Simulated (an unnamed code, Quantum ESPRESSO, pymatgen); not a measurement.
## Al2O3 (corundum): is the PBE cell converged?

A determination of Al2O3 (corundum) (doi:10.1107/S1600576714003379, 2014; from the Crystallography Open Database) has the symmetry R-3c by its coordinates and, in the standard setting, a = 4.7582 Å, c = 12.9897 Å, at 298 K. The entry comes from a compilation or from a paper whose title names another subject. Of 10 other database entries left by a screen for date, conditions and known doubts (one for each paper, copies merged, outliers from papers on other subjects dropped), 10 agree within 0.3 % on the edges; their volumes differ by -0.2 to +0.5 %. An edge of 4.76026 Å at 300 K is reported in pmc:8703277. The database also has entries of this formula in Pna2_1 and C2/m, which weren't examined. The calculations give a static lattice, without the thermal and zero-point expansion that the measured cell holds, so a cell somewhat smaller than measured can be the better one. Before PBE is judged against this, how far do numerical settings and the program move its result?

Calculated with the unnamed code; plane-wave DFT, scalar-relativistic, without spin-orbit coupling; levels PBE, program as each step says.

This is a report of a sequence of runs, with most program output left out.

### 1. The starting structure

It takes space group R-3c (No. 167, trigonal). The conventional cell has a = 4.758 Å, b = 4.758 Å, c = 12.990 Å, α = 90.00°, β = 90.00°, γ = 120.00°. Al has 6 O at 1.85 to 1.97 Å nearest. Nearest to O lie 4 Al at 1.85 to 1.97 Å. Farther neighbours and most contacts between anions are not listed.

As a file:

```cif
data_structure
_symmetry_space_group_name_H-M 'R-3c:H'
_symmetry_Int_Tables_number 167
_cell_length_a 4.7582
_cell_length_b 4.7582
_cell_length_c 12.9897
_cell_angle_alpha 90.000
_cell_angle_beta 90.000
_cell_angle_gamma 120.000
_cell_volume 254.69
loop_
_atom_site_label
_atom_site_type_symbol
_atom_site_symmetry_multiplicity
_atom_site_Wyckoff_symbol
_atom_site_fract_x
_atom_site_fract_y
_atom_site_fract_z
_atom_site_occupancy
Al1 Al 12 c 0.33333 0.66667 0.01896 1
O1 O 18 e 0.30621 0.00000 0.25000 1
```

### 2. PBE, the base run

PBE is the base level; it sets the cell against which the other runs are read. The cutoff is 420 eV.

input.yaml reads:

```yaml
crystal:
  lattice:
    - [2.379076, 1.373560169, 4.3299]
    - [-2.379076, 1.373560169, 4.3299]
    - [0.0, -2.747120338, 4.3299]
  atoms:
    - { symbol: Al, position: [0.35229, 0.35229, 0.35229] }
    - { symbol: Al, position: [0.14771, 0.14771, 0.14771] }
    - { symbol: Al, position: [0.64771, 0.64771, 0.64771] }
    - { symbol: Al, position: [0.85229, 0.85229, 0.85229] }
    - { symbol: O, position: [0.55621, 0.94379, 0.25] }
    - { symbol: O, position: [0.25, 0.55621, 0.94379] }
    - { symbol: O, position: [0.94379, 0.25, 0.55621] }
    - { symbol: O, position: [0.44379, 0.05621, 0.75] }
    - { symbol: O, position: [0.75, 0.44379, 0.05621] }
    - { symbol: O, position: [0.05621, 0.75, 0.44379] }
kpoints:
  mp_grid: { grid: [7, 7, 7] }
scf:
  occupations: { method: fermi_dirac, width: 0.05 }
hamiltonian:
  xc: pbe
  pseudopotentials: { kind: paw, paw: { folder: soft_1 } }
relax:
  f_tol: 0.01
  max_steps: 60
  cell: { stress_tol: 0.02 }
output:
  forces: true
  stress: true
  write_density: true
  write_potential: true
  elf: true
  volumetric_format: npy
```

Started as:

```bash
dft run input.yaml --threads 8 --pin off --max-ram 16384MiB --backend cpu --events-out ev --progress --plain --runs-dir out
```

The job ended after 9 s (8 threads of Arm Neoverse V1, shared host; peak memory 0.53 GiB).

The steps of the relaxation:

```tsv
step	energy less that of the first step (eV)	largest force component (eV/Å)	pressure (GPa)	volume (Å³)
1	0.0000	0.0564	7.63	84.90
2	-0.0380	0.0201	4.17	86.02
3	-0.0527	0.0126	0.19	87.41
4	-0.0525	0.0072	0.01	87.48
5	-0.0525	0.0017	0.00	87.48
6	-0.0525	0.0001	0.00	87.48
7*	-0.0623	0.0001	0.22	87.48
8	-0.0621	0.0000	0.01	87.56
9*	-0.0623	0.0000	0.01	87.56
```

Relaxation steps marked * repeat the geometry before them on a plane-wave basis chosen anew for their cell, so energy and pressure can jump there.

The run keeps the 12 symmetry operations that it works with, so distortions that break them were not tested.

```tsv
conventional cell, symmetrised	before	after	change
a (Å)	4.758	4.808	+1.0 %
b (Å)	4.758	4.808	+1.0 %
c (Å)	12.990	13.121	+1.0 %
volume (Å³/atom)	8.49	8.76	+3.1 %
```

Final coordinates:

```cif
data_structure
_symmetry_space_group_name_H-M 'P 1'
_symmetry_Int_Tables_number 1
_cell_length_a 5.1803
_cell_length_b 5.1803
_cell_length_c 5.1803
_cell_angle_alpha 55.299
_cell_angle_beta 55.299
_cell_angle_gamma 55.299
_cell_volume 87.56
loop_
_atom_site_label
_atom_site_type_symbol
_atom_site_fract_x
_atom_site_fract_y
_atom_site_fract_z
_atom_site_occupancy
Al1 Al 0.35213 0.35213 0.35213 1
Al2 Al 0.14787 0.14787 0.14787 1
Al3 Al 0.64787 0.64787 0.64787 1
Al4 Al 0.85213 0.85213 0.85213 1
O5 O 0.55616 0.94384 0.25000 1
O6 O 0.25000 0.55616 0.94384 1
O7 O 0.94384 0.25000 0.55616 1
O8 O 0.44384 0.05616 0.75000 1
O9 O 0.75000 0.44384 0.05616 1
O10 O 0.05616 0.75000 0.44384 1
```

Conventional cell: a = 4.8080 Å (+1.05 %), c = 13.1215 Å (+1.01 %); volume 8.756 Å³ an atom.

PBE: volume error +3.1 %.

### 3. PBE, cutoff 300 eV

This run takes the base input with another plane-wave cutoff. Stress converges more slowly with the basis than energy does, so cells feel a low cutoff first.

Changes to input.yaml since step 2:

```diff
@@ -30,5 +30,3 @@
   stress: true
-  write_density: true
-  write_potential: true
-  elf: true
-  volumetric_format: npy
+basis:
+  ecutwfc: 300
```

It took 8.7 s on 8 threads; peak memory 0.44 GiB.

Conventional cell: a = 4.8028 Å (+0.94 %), c = 13.0754 Å (+0.66 %); volume 8.707 Å³ an atom.

PBE, cutoff 300 eV: volume error +2.6 %, against +3.1 % for PBE; the edges move by 0.35 % at most.

### 4. PBE, cutoff 600 eV

Changes to input.yaml since step 3:

```diff
@@ -31,2 +31,2 @@
 basis:
-  ecutwfc: 300
+  ecutwfc: 600
```

Run time: 7.8 s. Hardware: 8 threads; peak memory 0.68 GiB.

Conventional cell: a = 4.8081 Å (+1.05 %), c = 13.1209 Å (+1.01 %); volume 8.756 Å³ an atom.

PBE, cutoff 600 eV: volume error +3.1 %, against +3.1 % for PBE; the edges move by 0.00 % at most.

### 5. PBE, k-mesh 9×9×9

This run takes the base input with another k-mesh, to see whether the cell has converged in Brillouin-zone sampling.

Changes to input.yaml since step 4:

```diff
@@ -17,3 +17,3 @@
 kpoints:
-  mp_grid: { grid: [7, 7, 7] }
+  mp_grid: { grid: [9, 9, 9] }
 scf:
@@ -30,3 +30 @@
   stress: true
-basis:
-  ecutwfc: 600
```

Elapsed: 15 s, on 8 threads; peak memory 0.59 GiB; 1.8 min of CPU time.

Conventional cell: a = 4.8080 Å (+1.05 %), c = 13.1215 Å (+1.01 %); volume 8.756 Å³ an atom.

PBE, k-mesh 9×9×9: volume error +3.1 %, against +3.1 % for PBE; the edges move by 0.00 % at most.

### 6. PBE, smearing 0.01 eV

This run takes the base input with another smearing width, since occupation smearing acts like an electronic temperature.

Changes to input.yaml since step 5:

```diff
@@ -17,5 +17,5 @@
 kpoints:
-  mp_grid: { grid: [9, 9, 9] }
+  mp_grid: { grid: [7, 7, 7] }
 scf:
-  occupations: { method: fermi_dirac, width: 0.05 }
+  occupations: { method: fermi_dirac, width: 0.01 }
 hamiltonian:
```

Run time: 8.7 s. Hardware: 8 threads; peak memory 0.52 GiB.

Conventional cell: a = 4.8080 Å (+1.05 %), c = 13.1215 Å (+1.01 %); volume 8.756 Å³ an atom.

PBE, smearing 0.01 eV: volume error +3.1 %, against +3.1 % for PBE; the edges move by 0.00 % at most, and across a gap the smearing has little to act on.

### 7. PBE (QE, GBRV)

Another program, Quantum ESPRESSO, with other potentials tests how much of the PBE result belongs to the implementation.

pw.in reads:

```
&control
  calculation = 'vc-relax'
  pseudo_dir = './'
  outdir = './tmp'
  disk_io = 'none'
  tstress = .true.
  tprnfor = .true.
  forc_conv_thr = 3.89e-04
  etot_conv_thr = 1.0e-4
  nstep = 60
/
&system
  ibrav = 0
  nat = 10
  ntyp = 2
  ecutwfc = 40
  ecutrho = 240
  occupations = 'smearing'
  smearing = 'fd'
  degauss = 0.00367
/
&electrons
  conv_thr = 5.0e-08
  mixing_beta = 0.4
  electron_maxstep = 120
/
&ions
/
&cell
  press_conv_thr = 0.15
/
ATOMIC_SPECIES
  Al 26.982 al_pbe_v1.uspp.F.UPF
  O 15.999 o_pbe_v1.2.uspp.F.UPF
CELL_PARAMETERS angstrom
  2.37907600 1.37356017 4.32990000
  -2.37907600 1.37356017 4.32990000
  0.00000000 -2.74712034 4.32990000
ATOMIC_POSITIONS crystal
  Al 0.35229000 0.35229000 0.35229000
  Al 0.14771000 0.14771000 0.14771000
  Al 0.64771000 0.64771000 0.64771000
  Al 0.85229000 0.85229000 0.85229000
  O 0.55621000 0.94379000 0.25000000
  O 0.25000000 0.55621000 0.94379000
  O 0.94379000 0.25000000 0.55621000
  O 0.44379000 0.05621000 0.75000000
  O 0.75000000 0.44379000 0.05621000
  O 0.05621000 0.75000000 0.44379000
K_POINTS automatic
  7 7 7 0 0 0
```

Started as:

```bash
OMP_NUM_THREADS=1 mpirun -n 8 pw.x -nk 8 -in pw.in > pw.x.log
```

Conventional cell: a = 4.8163 Å (+1.22 %), c = 13.1410 Å (+1.16 %); volume 8.799 Å³ an atom.

PBE (QE, GBRV): volume error +3.6 %, against +3.1 % for PBE; the edges move by 0.17 % at most.

### 8. PBE, k-mesh 2×2×2

The next run changes the settings shown in the input.

Changes to input.yaml since step 6:

```diff
@@ -17,5 +17,6 @@
 kpoints:
-  mp_grid: { grid: [7, 7, 7] }
+  mp_grid: { grid: [2, 2, 2] }
 scf:
-  occupations: { method: fermi_dirac, width: 0.01 }
+  occupations: { method: fermi_dirac, width: 0.05 }
+  max_iter: 80
 hamiltonian:
@@ -25,3 +26,3 @@
   f_tol: 0.01
-  max_steps: 60
+  max_steps: 30
   cell: { stress_tol: 0.02 }
```

Started as:

```bash
dft run input.yaml --threads 8 --pin off --max-ram 16384MiB --backend cpu --events-out ev --progress --plain --runs-dir out
```

The job ended after 2.3 s (8 threads; peak memory 0.33 GiB; 12 s of CPU time).

The run finished. A setting was moved off its sound value on purpose, so it serves as a test and not as the result.

The fault put into the input: k-mesh far too coarse (grid = [2, 2, 2]).

Cell at the end: a = 4.808 Å, c = 13.111 Å, against 4.808, 13.121 Å for PBE.

So few k-points sample the bands at unrepresentative places. The cure is a mesh converged for this cell size.

### 9. All runs together

```tsv
run	Δa (%)	Δc (%)	c/a	ΔV (%)	largest atom shift from the start (Å)	wall time
PBE	+1.05	+1.01	2.7291	+3.1	0.002	9 s
PBE, cutoff 300 eV	+0.94	+0.66	2.7225	+2.6	0.003	8.7 s
PBE, cutoff 600 eV	+1.05	+1.01	2.7289	+3.1	0.002	7.8 s
PBE, k-mesh 9×9×9	+1.05	+1.01	2.7291	+3.1	0.002	15 s
PBE, smearing 0.01 eV	+1.05	+1.01	2.7291	+3.1	0.002	8.7 s
PBE (QE, GBRV)	+1.22	+1.16	2.7285	+3.6	0.001	–
```

The measured c/a is 2.7300. Shifts are changes of fractional coordinates times the final cell. The unnamed code times are on 8 threads of Arm Neoverse V1, shared host.

### 10. Summary of results

| Item | Value |
| --- | --- |
| measured volume | 8.490 Å³ an atom |
| PBE, base settings | 8.756 Å³ an atom (+3.1 %) |
| range over the runs of the table | +2.6 to +3.6 % |

Among the runs of the table, settings and programs move the PBE volume by 0.6 points at most (PBE, cutoff 300 eV) and single edges by 0.35 %, against a volume error of +3.1 % in the base run. A denser mesh and a higher cutoff move no edge by more than 0.01 %. Across programs and their potentials the volume differs by +0.5 points (PBE (QE, GBRV)); their own cutoffs and meshes weren't tested, so this compares set-ups and not programs. Thermal and zero-point motion add to the measured volume, from a few tenths of a percent in stiff or open networks to a few percent in soft salts, soft metals and crystals of the lightest elements. A static lattice lacks it, so the fair target lies below the measured volume, by an amount that wasn't calculated. The other entries differ from the reference by up to 0.5 % in volume. The series held 17 more runs that this account leaves out, of which 5 used unsound settings on purpose. Their results may lie outside the ranges given here.

[Logs are printed without paths, hosts, clocks, repeated set-up lines and the standing remarks that a program may print on its own settings, such as how far it seeks lower states.]

[Hosts, paths, dates, database ids (printed as entryN), source tags and the programs' standing remarks are cut or masked in the printed files.]

[Quantum ESPRESSO's closing line is left out.]

[This study's Quantum ESPRESSO runs used version 7.5.]
